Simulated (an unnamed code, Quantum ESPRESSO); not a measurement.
# 1T-MgF2, 2 layers, AA' stacking in an electric field, part 4 of 6

Wanted: polarisability and gap of 1T-MgF2, 2 layers, AA' stacking against a perpendicular field.

Quantum ESPRESSO 7.5; plane-wave DFT, vdW-DF-cx, GBRV ultrasoft pseudopotentials made under PBE; geometry and cross-check by the unnamed code with PAW datasets.

So far. Step 6 (SCF with pw.x: field 0.1 V/Å): The dipole goes from -0.0040 to 0.0147 e Å, 0.1861 e Å per V/Å. Step 7 (Potential by pp.x): The slope in the vacuum is 0.100 eV/Å for an applied 0.10 V/Å, as it should be.

## (8) Ground state: field 0.2 V/Å

Contents of f2.in:

```
&control
  prefix = 'f2'
  outdir = './out'
  pseudo_dir = './pseudo'
  calculation = 'scf'
  tprnfor = .true.
  tefield = .true.
  dipfield = .true.
/
&system
  ibrav = 0
  nat = 6
  ntyp = 2
  ecutwfc = 40
  ecutrho = 200
  input_dft = 'vdw-df-cx'
  occupations = 'smearing'
  smearing = 'fd'
  degauss = 0.004
  edir = 3
  emaxpos = 0.97
  eopreg = 0.04
  eamp = 0.00388938
/
&electrons
  conv_thr = 1e-09
  mixing_beta = 0.4
  electron_maxstep = 120
  mixing_mode = 'plain'
  startingpot = 'file'
/
ATOMIC_SPECIES
  F   18.9984  f_pbe_v1.4.uspp.F.UPF
  Mg  24.3050  mg_pbe_v1.4.uspp.F.UPF
CELL_PARAMETERS angstrom
  3.09952132888908 -0.00000000000000 0.00000000000000
  -1.54976066444454 2.68426421038964 -0.00000000000000
  0.00000000000000 0.00000000000000 23.87770876400000
ATOMIC_POSITIONS crystal
  F   0.666666666667 0.333333333333 0.370298319666
  Mg  0.000000000000 0.000000000000 0.409866665472
  F   0.333333333333 0.666666666667 0.449123438339
  F   0.666666666667 0.333333333333 0.550933583254
  Mg  0.333333333333 0.666666666667 0.590099570252
  F   -0.000000000000 0.000000000000 0.629678423018
K_POINTS automatic
  12 12 1 0 0 0
```

On the command line:

```console
cp -r out/f0.save out/f2.save
OMP_NUM_THREADS=1 mpirun -n 4 pw.x -nk 4 -in f2.in > f2.out
```

Output:

```text
[banner, memory and clock lines left out]
Program PWSCF v.7.5 starts
[...]
number of electrons       =        48.00
     number of Kohn-Sham states=           29
     kinetic-energy cutoff     =      40.0000  Ry
     charge density cutoff     =     200.0000  Ry
[...]
number of k points=    74  Fermi-Dirac smearing, width (Ry)=  0.0040
[...]
Dense  grid:    64073 G-vectors     FFT dimensions: (  27,  27, 216)
[...]
The initial density is read from file :
[...]
negative rho (up, down):  3.022E-04 0.000E+00
[...]
Starting wfcs are   26 randomized atomic wfcs +    3 random wfcs
[...]
negative rho (up, down):  3.020E-04 0.000E+00
[...]
estimated scf accuracy    <       0.00062802 Ry
[...]
negative rho (up, down):  3.020E-04 0.000E+00
[...]
estimated scf accuracy    <       0.00003887 Ry
[...]
negative rho (up, down):  3.020E-04 0.000E+00
[...]
estimated scf accuracy    <       0.00000150 Ry
[...]
negative rho (up, down):  3.021E-04 0.000E+00
[...]
estimated scf accuracy    <       0.00000010 Ry
[...]
negative rho (up, down):  3.021E-04 0.000E+00
[...]
estimated scf accuracy    <       0.00000001 Ry
[...]
negative rho (up, down):  3.021E-04 0.000E+00
[...]
estimated scf accuracy    <          1.2E-09 Ry
[...]
negative rho (up, down):  3.021E-04 0.000E+00
[...]
Computed dipole along edir(3) :
        Dipole                0.0629 Ry au,          0.1598 Debye
        Dipole field          0.0006 Ry au,
        E field amplitude [Ha a.u.]:  3.8894E-03
        Potential amp.        0.2859 Ry
        Total length         43.3174 bohr
[...]
the Fermi energy is    -1.9783 ev
!    total energy              =    -445.54640554 Ry
     estimated scf accuracy    <          1.3E-10 Ry
     smearing contrib. (-TS)   =       0.00000000 Ry
     internal energy E=F+TS    =    -445.54640554 Ry
[...]
one-electron contribution =   -3568.23914780 Ry
     hartree contribution      =    1786.09973018 Ry
     xc contribution           =     -71.22869576 Ry
     ewald contribution        =    1407.82215972 Ry
     electric field correction =      -0.00045188 Ry
     convergence has been achieved in   7 iterations
[...]
Total force =     0.012498     Total SCF correction =     0.000024
[...]
```

Read from the output:

| Property | Result |
| --- | --- |
| free energy | -6061.9677 eV |
| Fermi energy | -1.978 eV |
| dipole along the normal | 0.03327 e·Å |
| valence top, on the run's zero | -5.642 eV |
| conduction bottom, on the run's zero | 1.200 eV |
| gap by band count | 6.842 eV |

The dipole goes from -0.0040 to 0.0333 e Å, 0.1861 e Å per V/Å.

## (9) Electrostatic potential

Contents of f2.pot.in:

```
&inputpp
  prefix = 'f2'
  outdir = './out'
  filplot = 'f2.pot.dat'
  plot_num = 11
/
```

On the command line:

```console
OMP_NUM_THREADS=1 mpirun -n 4 pp.x -in f2.pot.in > f2.pot.out
```

Numbers from this step:

| Quantity | Value |
| --- | --- |
| slope of the potential above | 0.2000 eV/Å |
| upper vacuum line continued to the top atoms, over the valence top | 9.824 eV |
| slope of the potential below | 0.2000 eV/Å |
| lower vacuum line continued to the bottom atoms, over the valence top | 9.308 eV |

The slope in the vacuum is 0.200 eV/Å for an applied 0.20 V/Å, as it should be.

## (10) Bands along a path: field 0.2 V/Å

Contents of f2.bands.in:

```
&control
  prefix = 'f2.bands'
  outdir = './out'
  pseudo_dir = './pseudo'
  calculation = 'bands'
  tefield = .true.
  dipfield = .true.
/
&system
  ibrav = 0
  nat = 6
  ntyp = 2
  ecutwfc = 40
  ecutrho = 200
  input_dft = 'vdw-df-cx'
  occupations = 'smearing'
  smearing = 'fd'
  degauss = 0.004
  edir = 3
  emaxpos = 0.97
  eopreg = 0.04
  eamp = 0.00388938
  nbnd = 30
/
&electrons
  conv_thr = 1e-07
  mixing_beta = 0.4
  electron_maxstep = 120
  mixing_mode = 'local-TF'
/
ATOMIC_SPECIES
  F   18.9984  f_pbe_v1.4.uspp.F.UPF
  Mg  24.3050  mg_pbe_v1.4.uspp.F.UPF
CELL_PARAMETERS angstrom
  3.09952132888908 -0.00000000000000 0.00000000000000
  -1.54976066444454 2.68426421038964 -0.00000000000000
  0.00000000000000 0.00000000000000 23.87770876400000
ATOMIC_POSITIONS crystal
  F   0.666666666667 0.333333333333 0.370298319666
  Mg  0.000000000000 0.000000000000 0.409866665472
  F   0.333333333333 0.666666666667 0.449123438339
  F   0.666666666667 0.333333333333 0.550933583254
  Mg  0.333333333333 0.666666666667 0.590099570252
  F   -0.000000000000 0.000000000000 0.629678423018
K_POINTS crystal_b
4
  0.0000000000 0.0000000000 0.0000000000 14
  0.5000000000 0.0000000000 0.0000000000 14
  0.3333333333 0.3333333333 0.0000000000 14
  0.0000000000 0.0000000000 0.0000000000 1
```

On the command line:

```console
cp -r out/f2.save out/f2.bands.save
cp out/f2.xml out/f2.bands.xml
OMP_NUM_THREADS=1 mpirun -n 4 pw.x -nk 4 -in f2.bands.in > f2.bands.out
```

Output:

```text
[banner, memory and clock lines left out]
Program PWSCF v.7.5 starts
[citation notice left out]

[...]
bravais-lattice index     =            0
     lattice parameter (alat)  =       5.8572  a.u.
     unit-cell volume          =    1340.6306 (a.u.)^3
     number of atoms/cell      =            6
     number of atomic types    =            2
     number of electrons       =        48.00
     number of Kohn-Sham states=           30
     kinetic-energy cutoff     =      40.0000  Ry
     charge density cutoff     =     200.0000  Ry
     Exchange-correlation= VDW-DF-CX
                           (   1   4  27   0   1   0   0)

[...]
PseudoPot. # 1 for F  read from file:
     ./pseudo/f_pbe_v1.4.uspp.F.UPF
     Pseudo is Ultrasoft, Zval =  7.0
     Generated by new atomic code, or converted to UPF format
     Using radial grid of  799 points,  4 beta functions with:
                l(1) =   0
                l(2) =   0
                l(3) =   1
                l(4) =   1
     Q(r) pseudized with  8 coefficients,  rinner =    0.950   0.950   0.950

     PseudoPot. # 2 for Mg read from file:
     ./pseudo/mg_pbe_v1.4.uspp.F.UPF
     Pseudo is Ultrasoft, Zval = 10.0
     Generated by new atomic code, or converted to UPF format
     Using radial grid of  821 points,  7 beta functions with:
                l(1) =   0
                l(2) =   0
                l(3) =   0
                l(4) =   1
                l(5) =   1
                l(6) =   2
                l(7) =   2
     Q(r) pseudized with  8 coefficients,  rinner =    1.200   1.200   1.200
                                                       1.200   1.200

     atomic species   valence    mass     pseudopotential
     F                 7.00    18.99840     F ( 1.00)
     Mg               10.00    24.30500     Mg( 1.00)

     No symmetry found

[...]
number of k points=    43  Fermi-Dirac smearing, width (Ry)=  0.0040
[...]
Dense  grid:    64073 G-vectors     FFT dimensions: (  27,  27, 216)

     Smooth grid:    45919 G-vectors     FFT dimensions: (  24,  24, 192)

     The potential is recalculated from file :
     ./out/f2.bands.save/charge-density

     negative rho (up, down):  3.021E-04 0.000E+00

     %%%%%%%%%%%%%%%%%%%%%%%%%%%%%%%%%%%%%%%%%%%%%%%%%%%%%%%%%%%%%%%%%%%%%%%%
     %                                                                      %
     % You are using vdW-DF, which was implemented by the Thonhauser group. %
     % possible and the two reviews that describe the various versions:     %
     %                                                                      %
     %                                                                      %
     % If you are calculating stress with vdW-DF, please also cite:         %
     %                                                                      %
     %                                                                      %
     %%%%%%%%%%%%%%%%%%%%%%%%%%%%%%%%%%%%%%%%%%%%%%%%%%%%%%%%%%%%%%%%%%%%%%%%

     %%%%%%%%%%%%%%%%%%%%%%%%%%%%%%%%%%%%%%%%%%%%%%%%%%%%%%%%%%%%%%%%%%%%%%%%
     %                                                                      %
     %  vdW-DF NEWS:                                                        %
     %                                                                      %
     %  * vdW-DF3 is now available. DOI: 10.1021/acs.jctc.0c00471           %
     %    use with input_dft = 'vdW-DF3-opt1' or 'vdW-DF3-opt2'             %
     %                                                                      %
     %  * Unscreened and range-separated hybrid vdW-DF-cx functionals       %
     %    DOI: 10.1063/1.4986522 and 10.1088/1361-648X/ac2ad2               %
     %    use with input_dft = 'vdW-DF-cx0'    and 'vdW-DF-ahcx'            %
     %  * Unscreened and range-separated hybrid vdW-DF2-b86r functionals    %
     %    DOI: 10.1063/1.4986522 and DOI: 10.1103/PhysRevX.12.041003        %
     %    use with input_dft = 'vdW-DF2-br0' and 'vdW-DF2-ahbr'             %
     %                                                                      %
     %%%%%%%%%%%%%%%%%%%%%%%%%%%%%%%%%%%%%%%%%%%%%%%%%%%%%%%%%%%%%%%%%%%%%%%%

     Adding external electric field

     Computed dipole along edir(3) :
        Dipole                0.0629 Ry au,          0.1598 Debye
        Dipole field          0.0006 Ry au,

        E field amplitude [Ha a.u.]:  3.8894E-03
        Potential amp.        0.2859 Ry
        Total length         43.3174 bohr

     Starting wfcs are   26 randomized atomic wfcs +    4 random wfcs

     Band Structure Calculation
     Davidson diagonalization with overlap

     ethr =  2.08E-10,  avg # of iterations = 43.0

     End of band structure calculation

          k = 0.0000 0.0000 0.0000 (  5689 PWs)   bands (ev):

   -76.8323 -76.2860 -43.6115 -43.5678 -43.5678 -43.0647 -43.0219 -43.0219
   -26.3760 -25.8513 -25.5168 -24.9571  -8.2606  -7.6302  -7.2742  -7.2742
    -6.7592  -6.7592  -6.6095  -6.6095  -6.5279  -6.0490  -6.0490  -5.7928
     1.1996   1.9855   2.3538   3.0807   3.8424   4.6414

          k = 0.0357 0.0206 0.0000 (  5673 PWs)   bands (ev):

   -76.8322 -76.2860 -43.6114 -43.5684 -43.5679 -43.0646 -43.0226 -43.0220
   -26.3703 -25.8458 -25.5170 -24.9573  -8.2573  -7.6351  -7.3017  -7.2788
    -6.7995  -6.7638  -6.6332  -6.6117  -6.4952  -6.0694  -6.0514  -5.7795
     1.2408   2.0212   2.3854   3.1095   3.8702   4.6701

[...]
```

Read from the output:

| Item | Value |
| --- | --- |
| valence top, on the run's zero | -5.640 eV |
| gap by band count | 6.840 eV |

Band numbers count within the set of bands kept for display. The electronic bands at the labelled points (eV, zero at the highest filled level of the SCF mesh; v1 is the highest filled band, c1 the lowest empty one):

```csv
point,v4,v3,v2,v1,c1
Γ,-0.89,-0.41,-0.41,-0.15,6.84
halfway,-0.87,-0.52,-0.51,-0.01,8.48
M,-0.86,-0.61,-0.54,-0.25,11.91
halfway,-0.93,-0.72,-0.43,-0.21,12.41
K,-0.89,-0.75,-0.33,-0.23,13.01
halfway,-0.76,-0.66,-0.49,-0.01,8.94
Γ,-0.89,-0.41,-0.41,-0.15,6.84
```

Upper empty bands that drop with the field can be states of the vacuum, held by the sawtooth; they depend on the cell's width.

Along this path the valence top lies between K and Γ and the conduction bottom at Γ.

## (11) Self-consistent run: field 0.3 V/Å

f3.in, as its differences from the input of step 8:

```diff
@@ -1,3 +1,3 @@
 &control
-  prefix = 'f2'
+  prefix = 'f3'
   outdir = './out'
@@ -22,3 +22,3 @@
   eopreg = 0.04
-  eamp = 0.00388938
+  eamp = 0.00583407
 /
```

On the command line:

```console
cp -r out/f0.save out/f3.save
OMP_NUM_THREADS=1 mpirun -n 4 pw.x -nk 4 -in f3.in > f3.out
```

Output:

```text
[banner, memory and clock lines left out]
Program PWSCF v.7.5 starts
[...]
number of electrons       =        48.00
     number of Kohn-Sham states=           29
     kinetic-energy cutoff     =      40.0000  Ry
     charge density cutoff     =     200.0000  Ry
[...]
number of k points=    74  Fermi-Dirac smearing, width (Ry)=  0.0040
[...]
Dense  grid:    64073 G-vectors     FFT dimensions: (  27,  27, 216)
[...]
The initial density is read from file :
[...]
negative rho (up, down):  3.022E-04 0.000E+00
[...]
Starting wfcs are   26 randomized atomic wfcs +    3 random wfcs
[...]
negative rho (up, down):  3.017E-04 0.000E+00
[...]
estimated scf accuracy    <       0.00141433 Ry
[...]
negative rho (up, down):  3.017E-04 0.000E+00
[...]
estimated scf accuracy    <       0.00008608 Ry
[...]
negative rho (up, down):  3.018E-04 0.000E+00
[...]
estimated scf accuracy    <       0.00000346 Ry
[...]
negative rho (up, down):  3.018E-04 0.000E+00
[...]
estimated scf accuracy    <       0.00000021 Ry
[...]
negative rho (up, down):  3.019E-04 0.000E+00
[...]
estimated scf accuracy    <       0.00000003 Ry
[...]
negative rho (up, down):  3.019E-04 0.000E+00
[...]
estimated scf accuracy    <          1.9E-09 Ry
[...]
negative rho (up, down):  3.019E-04 0.000E+00
[...]
Computed dipole along edir(3) :
        Dipole                0.0980 Ry au,          0.2492 Debye
        Dipole field          0.0009 Ry au,
        E field amplitude [Ha a.u.]:  5.8341E-03
        Potential amp.        0.4258 Ry
        Total length         43.3174 bohr
[...]
the Fermi energy is    -1.9230 ev
!    total energy              =    -445.54671841 Ry
     estimated scf accuracy    <          3.2E-10 Ry
     smearing contrib. (-TS)   =       0.00000000 Ry
     internal energy E=F+TS    =    -445.54671841 Ry
[...]
one-electron contribution =   -3568.23573944 Ry
     hartree contribution      =    1786.09642329 Ry
     xc contribution           =     -71.22850820 Ry
     ewald contribution        =    1407.82215972 Ry
     electric field correction =      -0.00105378 Ry
     convergence has been achieved in   7 iterations
[...]
Total force =     0.018296     Total SCF correction =     0.000031
[...]
```

Read from the output:

```
free energy                          : -6061.9719 eV
Fermi energy                         : -1.923 eV
dipole along the normal              : 0.05188 e·Å
valence top, on the run's zero       : -5.510 eV
conduction bottom, on the run's zero : 1.002 eV
gap by band count                    : 6.513 eV
```

The dipole goes from -0.0040 to 0.0519 e Å, 0.1861 e Å per V/Å.

## (12) Electrostatic potential

Contents of f3.pot.in:

```
&inputpp
  prefix = 'f3'
  outdir = './out'
  filplot = 'f3.pot.dat'
  plot_num = 11
/
```

On the command line:

```console
OMP_NUM_THREADS=1 mpirun -n 4 pp.x -in f3.pot.in > f3.pot.out
```

Read from the output:

```
slope of the potential above                                          : 0.3000 eV/Å
upper vacuum line continued to the top atoms, over the valence top    : 9.819 eV
slope of the potential below                                          : 0.3000 eV/Å
lower vacuum line continued to the bottom atoms, over the valence top : 9.090 eV
```

The slope in the vacuum is 0.300 eV/Å for an applied 0.30 V/Å, as it should be.

Each curve counts from the valence top of its own run.

The runs together. Table of potential energy by z:

| z (Å) | potential at 0 V/Å (eV) | potential at 0.1 V/Å (eV) | potential at 0.2 V/Å (eV) | potential at 0.3 V/Å (eV) |
| --- | --- | --- | --- | --- |
| 0 | 9.72 | 9.15 | 8.55 | 7.95 |
| 1 | 9.70 | 8.73 | 7.74 | 6.74 |
| 2 | 9.70 | 8.83 | 7.94 | 7.04 |
| 3 | 9.70 | 8.93 | 8.14 | 7.34 |
| 4 | 9.70 | 9.03 | 8.34 | 7.64 |
| 5 | 9.70 | 9.13 | 8.54 | 7.94 |
| 6 | 9.70 | 9.23 | 8.74 | 8.24 |
| 7 | 9.67 | 9.31 | 8.91 | 8.51 |
| 8 | 8.77 | 8.50 | 8.19 | 7.88 |
| 9 | -3.50 | -3.72 | -3.98 | -4.24 |
| 10 | -5.69 | -5.86 | -6.07 | -6.29 |
| 11 | 1.43 | 1.29 | 1.13 | 0.953 |
| 12 | 9.18 | 9.12 | 9.02 | 8.91 |
| 13 | -0.985 | -0.988 | -1.02 | -1.07 |
| 14 | -6.66 | -6.62 | -6.61 | -6.61 |
| 15 | -3.20 | -3.11 | -3.06 | -3.02 |
| 16 | 9.21 | 9.35 | 9.46 | 9.56 |
| 17 | 9.77 | 10.0 | 10.2 | 10.4 |
| 18 | 9.78 | 10.1 | 10.4 | 10.7 |
| 19 | 9.78 | 10.2 | 10.6 | 11.0 |
| 20 | 9.78 | 10.3 | 10.8 | 11.3 |
| 21 | 9.78 | 10.4 | 11.0 | 11.6 |
| 22 | 9.78 | 10.5 | 11.2 | 11.9 |
| 23 | 9.78 | 10.6 | 11.4 | 12.2 |

(Part 4 of 6 ends here.)

[Logs are printed without paths, hosts, clocks, repeated set-up lines and the standing remarks that a program may print on its own settings, such as how far it seeks lower states.]

[Hosts, paths, dates, database ids (printed as entryN), source tags and the programs' standing remarks are cut or masked in the printed files.]

[Maps of the electrostatic potential energy from the unnamed code leave out the sawtooth potential of an applied field or a dipole correction, so their vacuum need not be flat; planar profiles and work functions include it.]
